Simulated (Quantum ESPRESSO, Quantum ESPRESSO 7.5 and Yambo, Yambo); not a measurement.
## TiO2 (Anatase): G0W0 with Yambo, start to end

Wanted: ground state, empty states, screening and self-energy for TiO2 (Anatase).

Main program and level: Quantum ESPRESSO 7.5 and Yambo 5.3.0; PBE and many-body steps on it, plane waves.

**Experimental background.**

- Gap 3.28 eV: indirect optical gap from Tauc plot; spectroscopic ellipsometry, Tauc plot; film (polycrystalline sol-gel film on silicon, annealed at 600 °C) (“Demonstration of the Optical Isotropy of TiO2 Thin Films Prepared by the Sol–Gel Method”, 2024, pmc:11277656).

- Gap 3.3 eV: optical gap from absorption; UV-vis absorption; film (pristine sol-gel film on ITO) (“Hydrogen induced interface engineering in Fe2O3–TiO2 heterostructures for efficient charge separation for solar-driven water oxidation in photoelectrochemical cells”, 2021, pmc:8694353).

- Gap 3.17 eV: gap from valence band edge and flat band potential; valence-band XPS and Mott-Schottky plots; film (“Enhancement of Titania Photoanode Performance by Sandwiching Copper between Two Titania Layers”, 2020, pmc:7579609).

- Gap 3.98 eV: direct quasiparticle gap around Gamma; experiment quoted from earlier work; bulk crystal (anatase, value from earlier experiment) (quoted in “Giant exciton Mott density in anatase TiO2”, 2020, arxiv:2007.10051).

- Gap 3.87 eV: direct optical gap from Tauc plot; UV-vis absorption, Tauc plot; film (thin TiO2 layer grown by atomic layer deposition) (“Development of 2-in-1 Sensors for the Safety Assessment of Lithium-Ion Batteries via Early Detection of Vapors Produced by Electrolyte Solvents”, 2023, pmc:10251352).

This is a selection; 13 further reports are not listed.

Report form: the programs' logs are mostly left out.

## (1) The structure

Symmetry: I4_1/amd, No. 141, tetragonal system. The conventional cell has a = 3.784 Å, b = 3.784 Å, c = 9.515 Å, α = 90.00°, β = 90.00°, γ = 90.00°. Nearest to Ti lie 6 O at 1.93 to 1.98 Å. Nearest to O lie 3 Ti at 1.93 to 1.98 Å. Farther neighbours and most contacts between anions are not listed.

The cell and positions come from the Crystallography Open Database and are kept as given unless a step says otherwise.

## (2) Ground state

This step: Quantum ESPRESSO 7.5; DFT, PBE, plane waves, norm-conserving pseudopotentials.

The ground-state density comes first.

File pw.in:

```
&control
  calculation = 'scf'
  prefix = 'x'
  outdir = 'o'
  pseudo_dir = 'pseudo'
/
&system
  ibrav = 0
  nat = 6
  ntyp = 2
  ecutwfc = 76.0
  nbnd = 31
  force_symmorphic = .true.
/
&electrons
  conv_thr = 1e-10
  electron_maxstep = 80
  mixing_beta = 0.5
/
ATOMIC_SPECIES
  Ti 47.867 Ti.upf
  O 15.999 O.upf
CELL_PARAMETERS angstrom
  -1.8921000000 1.8921000000 4.7573000000
  1.8921000000 -1.8921000000 4.7573000000
  1.8921000000 1.8921000000 -4.7573000000
ATOMIC_POSITIONS crystal
  Ti 0.0000000000 0.0000000000 0.0000000000
  Ti 0.7500000000 0.2500000000 0.5000000000
  O 0.2081000000 0.2081000000 0.0000000000
  O 0.9581000000 0.4581000000 0.5000000000
  O 0.5419000000 0.0419000000 0.5000000000
  O 0.7919000000 0.7919000000 0.0000000000
K_POINTS automatic
  8 8 8 0 0 0
```

Run with:

```sh
$ OMP_NUM_THREADS=1 mpirun -n 8 pw.x -nk 8 -in pw.in > pw.out
```

Wall time 2.2 min (8 MPI ranks of Arm Neoverse V1, shared host); peak memory 0.8 GiB; 13 min of CPU time.

Numbers from this step:

- total energy: -5040.0126 eV
- gap: 2.186 eV
- k of the valence top: 0, 0, 0.375
- k of the conduction bottom: 0, 0, 0
- least direct gap: 2.492 eV

The gap is indirect, with the least direct gap 0.31 eV higher.

## (3) Bands along the symmetry lines

Levels along a band path, at the cheap level, show where the edges lie and whether the meshes to come will hold them.

File pw.in:

```
&control
  calculation = 'bands'
  prefix = 'x'
  outdir = 'o'
  pseudo_dir = 'pseudo'
/
&system
  ibrav = 0
  nat = 6
  ntyp = 2
  ecutwfc = 76.0
  nbnd = 30
  force_symmorphic = .true.
/
&electrons
  conv_thr = 1e-9
  electron_maxstep = 80
  diago_full_acc = .true.
  diago_thr_init = 5e-6
/
ATOMIC_SPECIES
  Ti 47.867 Ti.upf
  O 15.999 O.upf
CELL_PARAMETERS angstrom
  -1.8921000000 1.8921000000 4.7573000000
  1.8921000000 -1.8921000000 4.7573000000
  1.8921000000 1.8921000000 -4.7573000000
ATOMIC_POSITIONS crystal
  Ti 0.0000000000 0.0000000000 0.0000000000
  Ti 0.7500000000 0.2500000000 0.5000000000
  O 0.2081000000 0.2081000000 0.0000000000
  O 0.9581000000 0.4581000000 0.5000000000
  O 0.5419000000 0.0419000000 0.5000000000
  O 0.7919000000 0.7919000000 0.0000000000
K_POINTS crystal
  76
  0.00000000 0.00000000 0.00000000 1
  0.00000000 0.00000000 0.06250000 1
  0.00000000 0.00000000 0.12500000 1
  0.00000000 0.00000000 0.18750000 1
  0.00000000 0.00000000 0.25000000 1
  0.00000000 0.00000000 0.31250000 1
  0.00000000 0.00000000 0.37500000 1
  0.00000000 0.00000000 0.43750000 1
  0.00000000 0.00000000 0.50000000 1
  0.03125000 0.03125000 0.46875000 1
  0.06250000 0.06250000 0.43750000 1
  0.09375000 0.09375000 0.40625000 1
  0.12500000 0.12500000 0.37500000 1
  0.15625000 0.15625000 0.34375000 1
  0.18750000 0.18750000 0.31250000 1
  0.21875000 0.21875000 0.28125000 1
  0.25000000 0.25000000 0.25000000 1
  0.21875000 0.28125000 0.21875000 1
  0.18750000 0.31250000 0.18750000 1
  0.15625000 0.34375000 0.15625000 1
  0.12500000 0.37500000 0.12500000 1
  0.09375000 0.40625000 0.09375000 1
  0.06250000 0.43750000 0.06250000 1
  0.03125000 0.46875000 0.03125000 1
  0.00000000 0.50000000 0.00000000 1
  0.00000000 0.43750000 0.00000000 1
  0.00000000 0.37500000 0.00000000 1
  0.00000000 0.31250000 0.00000000 1
  0.00000000 0.25000000 0.00000000 1
  0.00000000 0.18750000 0.00000000 1
  0.00000000 0.12500000 0.00000000 1
  0.00000000 0.06250000 0.00000000 1
  0.00000000 0.00000000 0.00000000 1
  0.06250000 0.06250000 -0.06250000 1
  0.12500000 0.12500000 -0.12500000 1
  0.18750000 0.18750000 -0.18750000 1
  0.25000000 0.25000000 -0.25000000 1
  0.31250000 0.31250000 -0.31250000 1
  0.37500000 0.37500000 -0.37500000 1
  0.43750000 0.43750000 -0.43750000 1
  0.50000000 0.50000000 -0.50000000 1
  0.47369330 0.52630670 -0.47369330 1
  0.44738660 0.55261340 -0.44738660 1
  0.42107990 0.57892010 -0.42107990 1
  0.39477321 0.60522679 -0.39477321 1
  0.36846651 0.63153349 -0.36846651 1
  0.34215981 0.65784019 -0.34215981 1
  0.31585311 0.68414689 -0.31585311 1
  0.28954641 0.71045359 -0.28954641 1
  -0.28954641 0.28954641 0.28954641 1
  -0.25335311 0.25335311 0.25335311 1
  -0.21715981 0.21715981 0.21715981 1
  -0.18096651 0.18096651 0.18096651 1
  -0.14477320 0.14477320 0.14477320 1
  -0.10857990 0.10857990 0.10857990 1
  -0.07238660 0.07238660 0.07238660 1
  -0.03619330 0.03619330 0.03619330 1
  0.00000000 0.00000000 0.00000000 1
  0.00000000 0.00000000 0.50000000 1
  -0.00988660 0.00988660 0.50000000 1
  -0.01977321 0.01977321 0.50000000 1
  -0.02965981 0.02965981 0.50000000 1
  -0.03954642 0.03954642 0.50000000 1
  -0.04943302 0.04943302 0.50000000 1
  -0.05931962 0.05931962 0.50000000 1
  -0.06920623 0.06920623 0.50000000 1
  -0.07909283 0.07909283 0.50000000 1
  0.50000000 0.50000000 -0.07909283 1
  0.50000000 0.50000000 -0.13170623 1
  0.50000000 0.50000000 -0.18431962 1
  0.50000000 0.50000000 -0.23693302 1
  0.50000000 0.50000000 -0.28954642 1
  0.50000000 0.50000000 -0.34215981 1
  0.50000000 0.50000000 -0.39477321 1
  0.50000000 0.50000000 -0.44738660 1
  0.50000000 0.50000000 -0.50000000 1
```

Wall time 38 s (8 MPI ranks); peak memory 0.61 GiB; 2.6 min of CPU time.

This step gave:

```yaml
gap: 2.141 eV
k_of_the_valence_top: 0, 0, 0.4375
k_of_the_conduction_bottom: 0, 0, 0
least_direct_gap: 2.492 eV
```

The gap is 2.141 eV, −0.045 eV from the run before at this level.

The electronic bands at the labelled points (eV, zero at the top of the highest filled band):

```csv
point,band 21,band 22,band 23,band 24,band 25,band 26,band 27,band 28
Γ,-0.78,-0.78,-0.48,-0.48,2.14,2.89,4.02,4.02
halfway,-1.84,-0.96,-0.61,-0.25,3.01,3.16,3.54,3.77
X,-2.07,-2.07,-0.05,-0.05,3.38,3.38,3.85,3.85
halfway,-1.81,-1.81,-0.14,-0.14,3.45,3.45,3.78,3.78
P,-1.60,-1.60,-0.24,-0.24,3.61,3.61,3.64,3.64
halfway,-1.90,-0.97,-0.60,-0.35,3.18,3.32,3.71,3.73
N,-1.96,-0.95,-0.86,-0.65,3.27,3.58,3.60,3.70
halfway,-1.35,-0.80,-0.80,-0.53,3.00,3.26,3.36,3.64
Γ,-0.78,-0.78,-0.48,-0.48,2.14,2.89,4.02,4.02
halfway,-1.08,-1.08,-0.25,-0.25,2.24,2.77,3.86,3.86
M,-1.27,-1.27,-0.14,-0.14,2.50,2.50,3.81,3.81
halfway,-1.31,-0.72,-0.61,-0.57,2.76,3.23,3.44,3.58
S,-1.20,-0.94,-0.91,-0.84,3.24,3.52,3.60,3.66
jump to S0,-1.20,-0.94,-0.91,-0.84,3.24,3.52,3.60,3.66
halfway,-1.49,-0.92,-0.84,-0.58,3.15,3.34,3.37,3.66
Γ,-0.78,-0.78,-0.48,-0.48,2.14,2.89,4.02,4.02
jump to X,-2.07,-2.07,-0.05,-0.05,3.38,3.38,3.85,3.85
halfway,-2.02,-2.02,-0.06,-0.06,3.37,3.37,3.83,3.83
R,-1.91,-1.91,-0.09,-0.09,3.35,3.35,3.79,3.79
jump to G,-1.91,-1.91,-0.09,-0.09,3.35,3.35,3.79,3.79
halfway,-1.09,-1.09,-0.53,-0.53,3.08,3.08,3.58,3.58
M,-1.27,-1.27,-0.14,-0.14,2.50,2.50,3.81,3.81
```

## (4) Empty states on the mesh, 4×4×4 mesh, 78 bands

The sums over transitions need many empty states on a uniform mesh; this step solves for them.

File pw.in:

```
&control
  calculation = 'nscf'
  prefix = 'x'
  outdir = 'o'
  pseudo_dir = 'pseudo'
/
&system
  ibrav = 0
  nat = 6
  ntyp = 2
  ecutwfc = 76.0
  nbnd = 78
  force_symmorphic = .true.
/
&electrons
  conv_thr = 1e-9
  electron_maxstep = 80
  diago_full_acc = .true.
  diago_thr_init = 5e-6
/
ATOMIC_SPECIES
  Ti 47.867 Ti.upf
  O 15.999 O.upf
CELL_PARAMETERS angstrom
  -1.8921000000 1.8921000000 4.7573000000
  1.8921000000 -1.8921000000 4.7573000000
  1.8921000000 1.8921000000 -4.7573000000
ATOMIC_POSITIONS crystal
  Ti 0.0000000000 0.0000000000 0.0000000000
  Ti 0.7500000000 0.2500000000 0.5000000000
  O 0.2081000000 0.2081000000 0.0000000000
  O 0.9581000000 0.4581000000 0.5000000000
  O 0.5419000000 0.0419000000 0.5000000000
  O 0.7919000000 0.7919000000 0.0000000000
K_POINTS automatic
  4 4 4 0 0 0
```

Run with:

```sh
$ OMP_NUM_THREADS=1 mpirun -n 8 pw.x -nk 4 -in pw.in > pw.out
```

It took 13 s on 8 MPI ranks; peak memory 0.54 GiB; 93 s of CPU time.

This step gave:

```
gap                                                           : 2.189 eV
k of the valence top                                          : 0, 0, -0.5
k of the conduction bottom                                    : 0, 0, 0
least direct gap                                              : 2.492 eV
k points computed                                             : 13
lowest point of the top converged band, above the valence top : 40.82 eV
```

On this mesh the gap is 2.189 eV.

## (5) Conversion and set-up

This step: Yambo 5.3.0; conversion and set-up on PBE, plane waves, norm-conserving pseudopotentials.

The states are converted to the many-body program's format and the q mesh is built.

Run with:

```sh
$ (cd o/x.save; p2y > p2y.log; mv SAVE ../..); yambo > setup.log
```

## (6) Screening and self-energy, 4×4×4 mesh, 78 bands, screening to 95.2 eV

Now the one-shot GW correction: screening in the RPA, then the self-energy of the levels asked for.

This step: G0W0 on PBE, plane waves, norm-conserving pseudopotentials.

File gw1.in:

```
HF_and_locXC
gw0
dyson
ppa
em1d
rim_cut
RandQpts= 1000000
RandGvec= 1 RL
EXXRLvcs= 76 Ry
VXCRLvcs= 304 Ry
Chimod= "HARTREE"
% BndsRnXp
 1 | 78 |
%
NGsBlkXp= 7 Ry
% LongDrXp
 1 | 1 | 1 |
%
% GbndRnge
 1 | 78 |
%
DysSolver= "n"
ExtendOut
PPAPntXp= 27.21138 eV
% QPkrange
 3 | 3 | 23 | 26 |
 1 | 1 | 23 | 26 |
 9 | 9 | 23 | 26 |
%
```

Run with:

```sh
$ OMP_NUM_THREADS=2 mpirun -n 4 yambo -F gw1.in -J gw1 -C gw1 > gw1.log
```

This step gave:

| Property | Result |
| --- | --- |
| G0W0 gap on the points computed | 3.720 eV |
| starting gap on the mesh | 2.189 eV |
| k of the valence top | 0, 0, -0.5 |
| k of the conduction bottom | 0, 0, 0 |
| least direct G0W0 gap on the computed points | 4.045 eV |
| Z at the valence top | 0.7599 |
| Z at the conduction bottom | 0.7810 |

The gap on the mesh goes from 2.19 eV to 3.72 eV, a correction of +1.53 eV.

Limits: finite bands, cutoff and mesh. v1 is the top filled band, c1 the lowest empty one. Levels before and after the correction, in eV, zero at the valence-band top of each column:

```csv
,conduction bottom,valence top
Kohn-Sham,2.19,0.00
G0W0,3.72,0.00
```

```csv
,level,energy (eV)
Kohn-Sham,Γ v2-v1,-0.429
Kohn-Sham,Γ c1,2.189
Kohn-Sham,Γ c2,2.935
Kohn-Sham,(0 0 -0.5) v2-v1,0.000
Kohn-Sham,(0 0 -0.5) c1-c2,3.429
G0W0,Γ v2-v1,-0.513
G0W0,Γ c1,3.720
G0W0,Γ c2,4.656
G0W0,(0 0 -0.5) v2-v1,0.000
G0W0,(0 0 -0.5) c1-c2,5.238
```

## (7) Where the time went

Times are wall times on the hardware named with each run. The host was busy with other work, so they are no guide to cost.

```csv
step,time,memory (GiB)
ground state,2.2 min,0.8
bands along the symmetry lines,38 s,0.61
empty states on the mesh,13 s,0.54
```

## (8) Summary of results

```json
{
  "PBE gap": "2.14 eV, indirect",
  "G0W0 gap on the mesh": "3.72 eV",
  "G0W0 gap over the zone (rigid shift)": "3.67 eV",
  "GW settings": "4×4×4 mesh, 78 bands, screening to 95.2 eV, Godby-Needs plasmon pole",
  "known limits": "not at the basis limit"
}
```

**Reading.** G0W0 moves the gap on the mesh from 2.19 eV to 3.72 eV (+1.53 eV), with Z of 0.76 and 0.78 at the edges. The mesh misses the band edges by 0.05 eV in all; a rigid shift gives 3.67 eV for the zone. Only 3 of the mesh's irreducible points were corrected, so a valley elsewhere could overtake. Against experiment, by G0W0@PBE: the gap of 3.67 eV lies +0.39 eV from the measured 3.28 eV (indirect, 2024); the gap of 3.67 eV lies +0.37 eV from the measured 3.3 eV (optical, 2021); the gap of 3.67 eV lies +0.50 eV from the measured 3.17 eV (kind not stated, 2020); the direct gap of 4.04 eV lies +0.06 eV from the measured 3.98 eV (electronic, quoted 2020); the direct gap of 4.04 eV lies +0.17 eV from the measured 3.87 eV (direct, 2023). An exciton line or allowed optical edge lies below the quasiparticle gap by the binding energy; a forbidden edge can push the onset above it. The calculation has static nuclei and no excitons; a measured gap holds zero-point and thermal motion, which mostly lowers it. Bands and cutoff are finite, so the gap is not at the basis limit. The miss can reach some tenths of an eV and take either sign; the mesh is an error of its own. In the G0W0 run levels were corrected at 3 k points alone, so a gap called «on the mesh» is the least over those, and an edge elsewhere would be missed.

[Paths, hosts, dates, memory and timing lines, banners, echoed tables and standing remarks are left out of the program output.]

[Logs are printed without paths, hosts, clocks, repeated set-up lines and the standing remarks that a program may print on its own settings, such as how far it seeks lower states.]

[Runs of the session that timed out or met a known fault of the program may be left out.]

[Hosts, paths, dates, database ids (printed as entryN), source tags and the programs' standing remarks are cut or masked in the printed files.]
